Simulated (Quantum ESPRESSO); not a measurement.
# Bands by layer and vacuum level of the (110) face of hcp Be (28-atom slab), part 4 of 8

Wanted: the bands by layer, the work function or ionisation potential, and valence spectra of the (110) face of hcp Be (28-atom slab).

Quantum ESPRESSO 7.5; DFT, PBEsol, plane waves, ultrasoft GBRV pseudopotentials, scalar-relativistic.

So far, work function, upper face (eV): step 4 (planar potential and vacuum level) 4.03.

### 6. Bands by layer

The bands are solved at chosen points on the fixed potential, and their plane-wave coefficients give each state's share by layer.

Input file bands.in:

```
&control
  calculation = 'bands'
  prefix = 'pes'
  outdir = './tmp'
  pseudo_dir = './pp'
  verbosity = 'high'
/
&system
  ibrav = 0
  nat = 28
  ntyp = 1
  ecutwfc = 40.0
  ecutrho = 200.0
  occupations = 'smearing'
  nbnd = 76
  smearing = 'fd'
  degauss = 0.00367
/
&electrons
  conv_thr = 1.7e-07
  mixing_beta = 0.3
  electron_maxstep = 120
  mixing_mode = 'local-TF'
  diago_full_acc = .true.
/
ATOMIC_SPECIES
Be 9.0122 be_pbesol_v1.4.uspp.F.UPF
CELL_PARAMETERS angstrom
 3.584199780 0.000000000 0.000000000
 0.000000000 3.958254040 0.000000000
 0.000000000 0.000000000 28.854449820
ATOMIC_POSITIONS crystal
Be 0.750000000 0.339951140 0.752961180
Be 0.250000000 0.660048860 0.752961180
Be 0.750000000 0.840738460 0.718329230
Be 0.250000000 0.159261540 0.718329230
Be 0.750000000 0.332341740 0.678033790
Be 0.250000000 0.667658260 0.678033790
Be 0.750000000 0.833045210 0.638113310
Be 0.250000000 0.166954790 0.638113310
Be 0.750000000 0.333333330 0.599001190
Be 0.250000000 0.666666670 0.599001190
Be 0.750000000 0.833333330 0.559400720
Be 0.250000000 0.166666670 0.559400720
Be 0.750000000 0.333333330 0.519800240
Be 0.250000000 0.666666670 0.519800240
Be 0.750000000 0.833333330 0.480199760
Be 0.250000000 0.166666670 0.480199760
Be 0.750000000 0.333333330 0.440599280
Be 0.250000000 0.666666670 0.440599280
Be 0.750000000 0.833333330 0.400998810
Be 0.250000000 0.166666670 0.400998810
Be 0.750000000 0.333045210 0.361886690
Be 0.250000000 0.666954790 0.361886690
Be 0.750000000 0.832341740 0.321966210
Be 0.250000000 0.167658260 0.321966210
Be 0.750000000 0.340738460 0.281670770
Be 0.250000000 0.659261540 0.281670770
Be 0.750000000 0.839951140 0.247038820
Be 0.250000000 0.160048860 0.247038820
K_POINTS crystal
36
 0.50000000 0.00000000 0.00000000 1
 0.45000000 0.00000000 0.00000000 1
 0.40000000 0.00000000 0.00000000 1
 0.35000000 0.00000000 0.00000000 1
 0.30000000 0.00000000 0.00000000 1
 0.25000000 0.00000000 0.00000000 1
 ! [... 28 more points ...]
 0.50000000 0.12500000 0.00000000 1
 0.50000000 0.06250000 0.00000000 1
```

Started as:

```sh
$ OMP_NUM_THREADS=1 mpirun -n 4 pw.x -nk 4 -in bands.in > bands.out
```

Log:

```text
[banner, memory and clock lines left out]
Program PWSCF v.7.5 starts

          URL

     Atomic positions and unit cell read from directory:
     ./tmp/pes.save/

     Message from routine setup:
     using ibrav=0 with symmetry is DISCOURAGED, use correct ibrav instead

     G-vector sticks info

     bravais-lattice index     =            0
     lattice parameter (alat)  =       6.7732  a.u.
     unit-cell volume          =    2762.5190 (a.u.)^3
     number of atoms/cell      =           28
     number of atomic types    =            1
     number of electrons       =       112.00
     number of Kohn-Sham states=           76
     kinetic-energy cutoff     =      40.0000  Ry
     charge density cutoff     =     200.0000  Ry
     Exchange-correlation= SLA  PW   PSX  PSC
                           (   1   4  10   8   0   0   0)

     celldm(1)=   6.773156  celldm(2)=   0.000000  celldm(3)=   0.000000
     celldm(4)=   0.000000  celldm(5)=   0.000000  celldm(6)=   0.000000

     crystal axes: (cart. coord. in units of alat)
               a(1) = (   1.000000   0.000000   0.000000 )
               a(2) = (   0.000000   1.104362   0.000000 )
               a(3) = (   0.000000   0.000000   8.050458 )

     reciprocal axes: (cart. coord. in units 2 pi/alat)
               b(1) = (  1.000000  0.000000  0.000000 )
               b(2) = (  0.000000  0.905500  0.000000 )
               b(3) = (  0.000000  0.000000  0.124217 )

     PseudoPot. # 1 for Be read from file:
     ./pp/be_pbesol_v1.4.uspp.F.UPF
     Pseudo is Ultrasoft, Zval =  4.0
     Generated by new atomic code, or converted to UPF format
     Using radial grid of  769 points,  6 beta functions with:
                l(1) =   0
                l(2) =   0
                l(3) =   0
                l(4) =   1
                l(5) =   1
                l(6) =   2
     Q(r) pseudized with 10 coefficients,  rinner =    1.000   1.000   1.000
                                                       1.000   1.000

     atomic species   valence    mass     pseudopotential
     Be                4.00     9.01220     Be( 1.00)

      8 Sym. Ops., with inversion, found ( 6 have fractional translation)

                                    s                        frac. trans.

      isym =  1     identity

 cryst.   s( 1) = (     1          0          0      )
                  (     0          1          0      )
                  (     0          0          1      )

 cart.    s( 1) = (  1.0000000  0.0000000  0.0000000 )
                  (  0.0000000  1.0000000  0.0000000 )
                  (  0.0000000  0.0000000  1.0000000 )

      isym =  2     180 deg rotation - cart. axis [0,0,1]

 cryst.   s( 2) = (    -1          0          0      )
                  (     0         -1          0      )
                  (     0          0          1      )

 cart.    s( 2) = ( -1.0000000  0.0000000  0.0000000 )
                  (  0.0000000 -1.0000000  0.0000000 )
                  (  0.0000000  0.0000000  1.0000000 )

      isym =  3     180 deg rotation - cart. axis [0,1,0]

 cryst.   s( 3) = (    -1          0          0      )    f =(  0.5000000 )
                  (     0          1          0      )       ( -0.5000000 )
                  (     0          0         -1      )       (  0.0000000 )

 cart.    s( 3) = ( -1.0000000  0.0000000  0.0000000 )    f =(  0.5000000 )
                  (  0.0000000  1.0000000  0.0000000 )       ( -0.5521810 )
                  (  0.0000000  0.0000000 -1.0000000 )       (  0.0000000 )

      isym =  4     180 deg rotation - cart. axis [1,0,0]

 cryst.   s( 4) = (     1          0          0      )    f =(  0.5000000 )
                  (     0         -1          0      )       (  0.5000000 )
                  (     0          0         -1      )       (  0.0000000 )

 cart.    s( 4) = (  1.0000000  0.0000000  0.0000000 )    f =(  0.5000000 )
                  (  0.0000000 -1.0000000  0.0000000 )       (  0.5521810 )
                  (  0.0000000  0.0000000 -1.0000000 )       (  0.0000000 )

      isym =  5     inversion

 cryst.   s( 5) = (    -1          0          0      )    f =(  0.0000000 )
                  (     0         -1          0      )       (  0.5000000 )
                  (     0          0         -1      )       (  0.0000000 )

 cart.    s( 5) = ( -1.0000000  0.0000000  0.0000000 )    f =(  0.0000000 )
                  (  0.0000000 -1.0000000  0.0000000 )       (  0.5521810 )
                  (  0.0000000  0.0000000 -1.0000000 )       (  0.0000000 )

      isym =  6     inv. 180 deg rotation - cart. axis [0,0,1]

 cryst.   s( 6) = (     1          0          0      )    f =(  0.0000000 )
                  (     0          1          0      )       ( -0.5000000 )
                  (     0          0         -1      )       (  0.0000000 )

 cart.    s( 6) = (  1.0000000  0.0000000  0.0000000 )    f =(  0.0000000 )
                  (  0.0000000  1.0000000  0.0000000 )       ( -0.5521810 )
                  (  0.0000000  0.0000000 -1.0000000 )       (  0.0000000 )

      isym =  7     inv. 180 deg rotation - cart. axis [0,1,0]

 cryst.   s( 7) = (     1          0          0      )    f =(  0.5000000 )
                  (     0         -1          0      )       (  0.0000000 )
                  (     0          0          1      )       (  0.0000000 )

 cart.    s( 7) = (  1.0000000  0.0000000  0.0000000 )    f =(  0.5000000 )
                  (  0.0000000 -1.0000000  0.0000000 )       (  0.0000000 )
                  (  0.0000000  0.0000000  1.0000000 )       (  0.0000000 )

      isym =  8     inv. 180 deg rotation - cart. axis [1,0,0]

 cryst.   s( 8) = (    -1          0          0      )    f =(  0.5000000 )
                  (     0          1          0      )       (  0.0000000 )
                  (     0          0          1      )       (  0.0000000 )

 cart.    s( 8) = ( -1.0000000  0.0000000  0.0000000 )    f =(  0.5000000 )
                  (  0.0000000  1.0000000  0.0000000 )       (  0.0000000 )
                  (  0.0000000  0.0000000  1.0000000 )       (  0.0000000 )

   Cartesian axes

     site n.     atom                  positions (alat units)
         1        Be     tau(   1) = (   0.7500000   0.3754291   6.0616824  )
         2        Be     tau(   2) = (   0.2500000   0.7289329   6.0616824  )
         3        Be     tau(   3) = (   0.7500000   0.9284796   5.7828793  )
         4        Be     tau(   4) = (   0.2500000   0.1758824   5.7828793  )
         5        Be     tau(   5) = (   0.7500000   0.3670256   5.4584826  )
         6        Be     tau(   6) = (   0.2500000   0.7373364   5.4584826  )
         7        Be     tau(   7) = (   0.7500000   0.9199835   5.1371044  )
[...]
k(   10) = (   0.0500000   0.0000000   0.0000000), wk =   0.0555556
        k(   11) = (   0.0000000   0.0000000   0.0000000), wk =   0.0555556
        k(   12) = (   0.0000000   0.0565938   0.0000000), wk =   0.0555556
        k(   13) = (   0.0000000   0.1131875   0.0000000), wk =   0.0555556
        k(   14) = (   0.0000000   0.1697813   0.0000000), wk =   0.0555556
        k(   15) = (   0.0000000   0.2263750   0.0000000), wk =   0.0555556
        k(   16) = (   0.0000000   0.2829688   0.0000000), wk =   0.0555556
[...]
cryst. coord.
[...]
k(   29) = (   0.5000000   0.5000000   0.0000000), wk =   0.0555556
        k(   30) = (   0.5000000   0.4375000   0.0000000), wk =   0.0555556
        k(   31) = (   0.5000000   0.3750000   0.0000000), wk =   0.0555556
        k(   32) = (   0.5000000   0.3125000   0.0000000), wk =   0.0555556
        k(   33) = (   0.5000000   0.2500000   0.0000000), wk =   0.0555556
        k(   34) = (   0.5000000   0.1875000   0.0000000), wk =   0.0555556
        k(   35) = (   0.5000000   0.1250000   0.0000000), wk =   0.0555556
        k(   36) = (   0.5000000   0.0625000   0.0000000), wk =   0.0555556

     Dense  grid:   131919 G-vectors     FFT dimensions: (  32,  36, 250)

     Smooth grid:    94395 G-vectors     FFT dimensions: (  30,  32, 225)

     Dynamical RAM for                 wfc:      13.69 MB

     Dynamical RAM for     wfc (w. buffer):      13.69 MB

     Dynamical RAM for           str. fact:       2.01 MB

     Dynamical RAM for           local pot:       0.00 MB

     Dynamical RAM for          nlocal pot:      70.59 MB

     Dynamical RAM for                qrad:       1.14 MB

     Dynamical RAM for          rho,v,vnew:      12.63 MB

     Dynamical RAM for           G-vectors:       8.27 MB

     Dynamical RAM for          h,s,v(r/c):       1.06 MB

     Dynamical RAM for          <psi|beta>:       0.45 MB

     Dynamical RAM for                 psi:      27.37 MB

     Dynamical RAM for                hpsi:      27.37 MB

     Dynamical RAM for                spsi:      27.37 MB

     Dynamical RAM for      wfcinit/wfcrot:      27.51 MB

     Dynamical RAM for           addusdens:      75.99 MB

     The potential is recalculated from file :
     ./tmp/pes.save/charge-density

     negative rho (up, down):  1.540E-04 0.000E+00
     Starting wfcs are  140 randomized atomic wfcs

     Band Structure Calculation
     Davidson diagonalization with overlap

     Computing kpt #:     1  of     9 on this pool

     Computing kpt #:     2  of     9 on this pool

     Computing kpt #:     3  of     9 on this pool

     Computing kpt #:     4  of     9 on this pool

     Computing kpt #:     5  of     9 on this pool
     c_bands:  1 eigenvalues not converged

     Computing kpt #:     6  of     9 on this pool

     Computing kpt #:     7  of     9 on this pool

     Computing kpt #:     8  of     9 on this pool

     Computing kpt #:     9  of     9 on this pool

     ethr =  1.52E-10,  avg # of iterations = 44.6

     End of band structure calculation

          k = 0.5000 0.0000 0.0000 ( 11830 PWs)   bands (ev):

   -96.4312 -96.4312 -96.4311 -96.4311 -96.0950 -96.0950 -96.0895 -96.0895
   -96.0880 -96.0880 -96.0874 -96.0874 -96.0839 -96.0839 -96.0834 -96.0834
   -96.0766 -96.0766 -96.0765 -96.0765 -96.0576 -96.0576 -96.0576 -96.0576
   -95.6389 -95.6389 -95.6389 -95.6389  -6.0382  -6.0382  -5.7066  -5.7066
    -5.1745  -5.1745  -4.4700  -4.4700  -3.5714  -3.5714  -2.4648  -2.4648
    -1.2201  -1.2201  -0.5424  -0.5424  -0.1634  -0.1634   0.0709   0.0709
     0.4370   0.4370   1.1746   1.1746   1.2475   1.2475   1.7969   1.7969
     3.3094   3.3094   3.7868   3.7868   4.1339   4.1339   4.2900   4.2900
     4.4345   4.4345   4.4571   4.4571   5.6707   5.6707   7.0196   7.0196
     7.0617   7.0617   7.5026   7.5026

          k = 0.4500 0.0000 0.0000 ( 11856 PWs)   bands (ev):

   -96.4320 -96.4320 -96.4304 -96.4304 -96.0970 -96.0931 -96.0910 -96.0890
   -96.0883 -96.0882 -96.0872 -96.0865 -96.0845 -96.0839 -96.0835 -96.0831
   -96.0770 -96.0769 -96.0762 -96.0760 -96.0580 -96.0579 -96.0573 -96.0572
   -95.6398 -95.6398 -95.6382 -95.6382  -6.4441  -6.1134  -5.5919  -5.5822
    -5.2590  -4.8772  -4.7254  -4.0211  -3.9759  -3.1251  -2.8641  -2.0245
    -1.6082  -0.7949  -0.7234  -0.3885  -0.3344  -0.2922  -0.0226   0.2893
     0.4600   0.5496   0.9304   1.0986   1.2439   1.5386   1.7354   1.8587
[...]
7.2077   7.2199   7.3117   7.8003

          k = 0.4000 0.0000 0.0000 ( 11854 PWs)   bands (ev):

[...]
6.9318   7.4393   7.6038   8.0726

          k = 0.3500 0.0000 0.0000 ( 11860 PWs)   bands (ev):

[...]
6.6911   7.6475   7.9201   8.1421

          k = 0.3000 0.0000 0.0000 ( 11846 PWs)   bands (ev):

[...]
6.6572   7.7410   7.8216   8.2029

          k = 0.2500 0.0000 0.0000 ( 11798 PWs)   bands (ev):

[...]
6.8990   7.4616   7.5392   7.5684

          k = 0.2000 0.0000 0.0000 ( 11790 PWs)   bands (ev):

[...]
6.8481   6.9437   7.0005   7.0463

          k = 0.1500 0.0000 0.0000 ( 11793 PWs)   bands (ev):

[...]
6.6761   6.6870   7.1444   7.2531

          k = 0.1000 0.0000 0.0000 ( 11821 PWs)   bands (ev):

[...]
6.6434   6.7617   7.1613   7.5622

          k = 0.0500 0.0000 0.0000 ( 11827 PWs)   bands (ev):

[...]
6.7801   6.8069   7.0808   7.5864

          k = 0.0000 0.0000 0.0000 ( 11839 PWs)   bands (ev):

[...]
6.8176   6.8725   7.0213   7.6703

          k = 0.0000 0.0566 0.0000 ( 11821 PWs)   bands (ev):

[...]
6.6415   6.8457   6.9070   7.2754

          k = 0.0000 0.1132 0.0000 ( 11801 PWs)   bands (ev):

[...]
6.5043   6.9275   6.9312   7.1751

          k = 0.0000 0.1698 0.0000 ( 11769 PWs)   bands (ev):

[...]
6.4787   6.8722   7.0865   7.1082

          k = 0.0000 0.2264 0.0000 ( 11773 PWs)   bands (ev):

[...]
6.6110   6.6624   7.2563   7.2656

          k = 0.0000 0.2830 0.0000 ( 11803 PWs)   bands (ev):

[...]
6.6755   6.7588   7.4955   7.5582

[...]
k = 0.5000 0.4528 0.0000 ( 11712 PWs)   bands (ev):

[...]
9.8370   9.8370   9.8370   9.8370

          k = 0.5000 0.3962 0.0000 ( 11746 PWs)   bands (ev):

[...]
9.4697   9.4697  10.1190  10.1190

          k = 0.5000 0.3396 0.0000 ( 11782 PWs)   bands (ev):

[...]
9.1911   9.1911   9.2134   9.2134

          k = 0.5000 0.2830 0.0000 ( 11814 PWs)   bands (ev):

[...]
8.0634   8.0634   8.5763   8.5763

          k = 0.5000 0.2264 0.0000 ( 11848 PWs)   bands (ev):

[...]
7.6149   7.6149   8.5600   8.5600

          k = 0.5000 0.1698 0.0000 ( 11872 PWs)   bands (ev):

[...]
7.7754   7.7754   8.0433   8.0433

          k = 0.5000 0.1132 0.0000 ( 11880 PWs)   bands (ev):

[...]
7.4888   7.4888   7.6163   7.6163

          k = 0.5000 0.0566 0.0000 ( 11880 PWs)   bands (ev):

[...]
-96.0880 -96.0880 -96.0874 -96.0874 -96.0840 -96.0840 -96.0836 -96.0836
   -96.0767 -96.0767 -96.0766 -96.0766 -96.0577 -96.0577 -96.0577 -96.0577
   -95.6390 -95.6390 -95.6390 -95.6390  -6.0100  -6.0100  -5.6786  -5.6786
    -5.1468  -5.1468  -4.4431  -4.4431  -3.5460  -3.5460  -2.4426  -2.4426
    -1.2052  -1.2052  -0.6941  -0.6941  -0.3222  -0.3222   0.0601   0.0601
     0.2733   0.2733   0.9577   0.9577   1.2227   1.2227   1.6037   1.6037
     3.4627   3.4627   3.9164   3.9164   4.1685   4.1685   4.4940   4.4940
     4.6353   4.6353   4.6692   4.6692   5.5738   5.5738   7.0394   7.0394
     7.1846   7.1846   7.4516   7.4516

     XML data file, pseudopotentials, collected wavefunctions

                                        0.00s GPU  (     552 calls)
```

Elapsed: 3.3 min, on 4 MPI ranks of Arm Neoverse V1, shared host.

A(k,E), total over k along the path and E. Zero: Fermi level.

Ten even steps from '_' (0.1 eV⁻¹) to '@' (11.4 eV⁻¹), each cell a mean:
```
____::====%%@@##**----++----==--::--++--__::....::..::--==------==--______
....____++==::**--++==--==--....==::__..--##..::..________________##____..
......++--::::--==....::--::--==........##++==::--++==--==--====--::##::..
..--##**--::____----..::--**++::..::::##++..__....__..::..::....::==++++..
@@%%++............++##**####%%**%%@@%%++--::::::::::..__________....::**@@
==--............::====--::--==**++--++==::::::::::----==++++++++====++====
--..::........::::....::----====----..________________________________::--
__..__....----::::==----::----====--==::__________________________________
____::--::::::----::::..::--::..--==--==::________________________________
--------------::::::::==----..--::==::----::__________________________::--
++==----::==--------::--++::::..::::**++++++==____________________..++++++
::--==--==------==--==--::::::::::--..--------++--::__________..====--::::
==----++==++==++======--....::----::::::++++++==----====++++++==::====++==
====++::----==------------::....__________----::--::....______::==::--====
..::::==::::..::--------::--::______________======--==--==--++====++**--..
::......----==--------::::__..::....::::::::--**----::++::==::----++::::::
__......__..::----::::--::::..__....__________..++++++::++--==++**..______
::__....::::....______........::....______..::::--==++++--==++==::::::::::
__::......::::....______::::........::::::..____..==++++==++++==::________
::__..::::..______________::........______..::::....++++****==....::::::::
__::....::....______________--::....::::::..__..::::::++@@++::::::::..____
::..::--______............____::::::....::::::::::::--==::==----::..::::::
```
Columns: k along the path (Å⁻¹) from 0 to 3.34 (not evenly spaced); rows upwards: E (eV) from -7.7 to 3.7.

A(k,E), top over k along the path and E. Zero: Fermi level.

Ten even steps from '0' (0.04 eV⁻¹) to '9' (3.02 eV⁻¹), each cell a mean:
```
0025699862243332156501111122322232000
1100631436644311520123010000000004001
1115101131122225101143211221111211421
1263210012123653111521000000010112331
7631011113544465665333344321011111247
3311111124221225434433344468888766633
2111101320113332231000000000000000022
0101244112222223334200000000000000000
0023321222212220133420000000000000000
2333322111232212232333000000000000022
5322233333234221224455510000000001545
2343433333432222220123365310000265212
4334333343321123213335433467777523354
2331223223333210000001322111110122322
1113221232321210000000234221112234311
1110223321111012212223343312121333111
0111012221122200110000003431423441000
1011211000001111000000111244244211111
0111111100001210101111001235453210000
2012100000000011110001121134643101222
0211110000000022101111012223432222100
2111000000000001211112222222022221222
```
Columns: k along the path (Å⁻¹) from 0 to 3.34 (not evenly spaced); rows upwards: E (eV) from -7.7 to 3.7.

A(k,E), middle over k along the path and E. Zero: Fermi level.

Ten even steps from '0' (0.03 eV⁻¹) to '9' (4.27 eV⁻¹), each cell a mean:
```
0011247433242233112202111122322232000
1100442721112211220128131000000008001
1114432351003122101176645755655542721
1278420044122432111661011123232246641
9951111116877775798611100000000000379
4311111123543356635310000000001111234
2111110111123335231000000000000000012
0101112134332234324100000000000000000
0011111331112220332310000000000000000
2222334211232413242331000000000000022
4333242322224121227455200000000000244
2333423233322211131433321000000011322
3224343444331122311254552111111115443
5452434333322112000004234310000252235
2334221222322320000000534454546544642
2111334323332001111111263325352335222
0111012353322210000000015552424462000
2011211200011112110001234444344422222
0211123110003211112221001545454420000
2012120000000211110001121165556101222
0211310000000032112211012225952222100
2113000011111002211122222225352221222
```
Columns: k along the path (Å⁻¹) from 0 to 3.34 (not evenly spaced); rows upwards: E (eV) from -7.7 to 3.7.

(Part 4 of 8 ends here.)

[Logs are printed without paths, hosts, clocks, repeated set-up lines and the standing remarks that a program may print on its own settings, such as how far it seeks lower states.]

[Hosts, paths, dates, database ids (printed as entryN), source tags and the programs' standing remarks are cut or masked in the printed files.]

[Maps of the electrostatic potential energy from the unnamed code leave out the sawtooth potential of an applied field or a dipole correction, so their vacuum need not be flat; work functions include it.]
